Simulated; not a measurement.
# Calculated records

**Quasiparticle gap of GaS (P6_3/mmc)**

The structure is hexagonal, space group P6_3/mmc (No. 194). Conventional cell: a = 3.585 Å, b = 3.585 Å, c = 15.500 Å, α = 90.00°, β = 90.00°, γ = 120.00°. Nearest to Ga lie 3 S at 2.34 Å and 1 Ga at 2.48 Å. S has 3 Ga at 2.34 Å nearest. Farther neighbours and most contacts between anions are not listed.

```
Ga S
1.0
     3.58500    0.00000    0.00000
    -1.79250    3.10470    0.00000
     0.00000    0.00000   15.50000
Ga S
4 4
Cartesian
  0.0000 2.0698 2.6350
  1.7925 1.0349 10.3850
  0.0000 2.0698 5.1150
  1.7925 1.0349 12.8650
  0.0000 2.0698 9.3000
  1.7925 1.0349 1.5500
  0.0000 2.0698 13.9500
  1.7925 1.0349 6.2000
```

| Item | Value |
| --- | --- |
| method | G0W0 on HSE06, plane waves, PAW (and 1 further level or step) |
| program | unnamed code |
| settings of one run | cutoff 420 eV, 6×6×2 k-mesh, default PAW, empty bands 1278, screening cutoff 220 eV, screening contour deformation, QP bands (v2, c2) |
| cost | 2 runs, 6.9 min in all on 1 × NVIDIA H100 80GB HBM3 (shared by 3 runs) with 3 threads of AMD EPYC 7R13 (Zen 3), shared host (the runs of this entry) |
| notes | In doubt: masses and optical values from hybrid runs of this build are listed as unsure (in some of the runs), which bears on the screening that GW takes from such a start. The cell and positions come from the Crystallography Open Database and are kept as given unless a step says otherwise. Limits: no spin-orbit coupling. The differences hold parts that these runs do not separate: finite bands, cutoffs and mesh, points of the zone that were not corrected, the start of G0W0, spin-orbit coupling missing from it, static nuclei, no electron-hole attraction, and what each experiment reads as the gap. How much each gives is not known from the steps shown. |
| HSE06 gap over mesh and listed points | 2.275 eV, from k = Γ to k = (0.500, 0.000, 0.000) |
| G0W0@HSE06 gap over 11 of 14 irreducible mesh points | 2.802 eV, from k = Γ to k = (0.000, -0.500, 0.000) |
| GW settings | 6×6×2 mesh, 1278 empty bands, screening to 220 eV |
| known limits | finite bands, screening cutoff and k mesh; no spin-orbit coupling in G0W0; d shells not analysed |

Over 11 of 14 irreducible mesh points the G0W0 gap is 2.802 eV, from k = Γ to k = (0.000, -0.500, 0.000). The HSE06 gap of this run on the mesh is 2.275 eV. The two states that bound the G0W0 gap lie that far apart at the start, so the correction of the gap is 2.802 − 2.275 = +0.527 eV. The valence state moves by 5.312 − 5.853 = −0.541 eV and the conduction state by 8.115 − 8.129 = −0.014 eV, on the run's own scale; how far single levels stand from their limit in bands is not shown.

[Paths, hosts, dates, memory and timing lines, banners, echoed tables and standing remarks are left out of the program output.]

[Logs are printed without paths, hosts, clocks, repeated set-up lines and the standing remarks that a program may print on its own settings, such as how far it seeks lower states.]

[Runs of the session that timed out or met a known fault of the program may be left out.]

[Cells called generated may have been cut or substituted from an entry of the Crystallography Open Database or the Materials Project.]

[Hosts, paths, dates, database ids (printed as entryN), source tags and the programs' standing remarks are cut or masked in the printed files.]
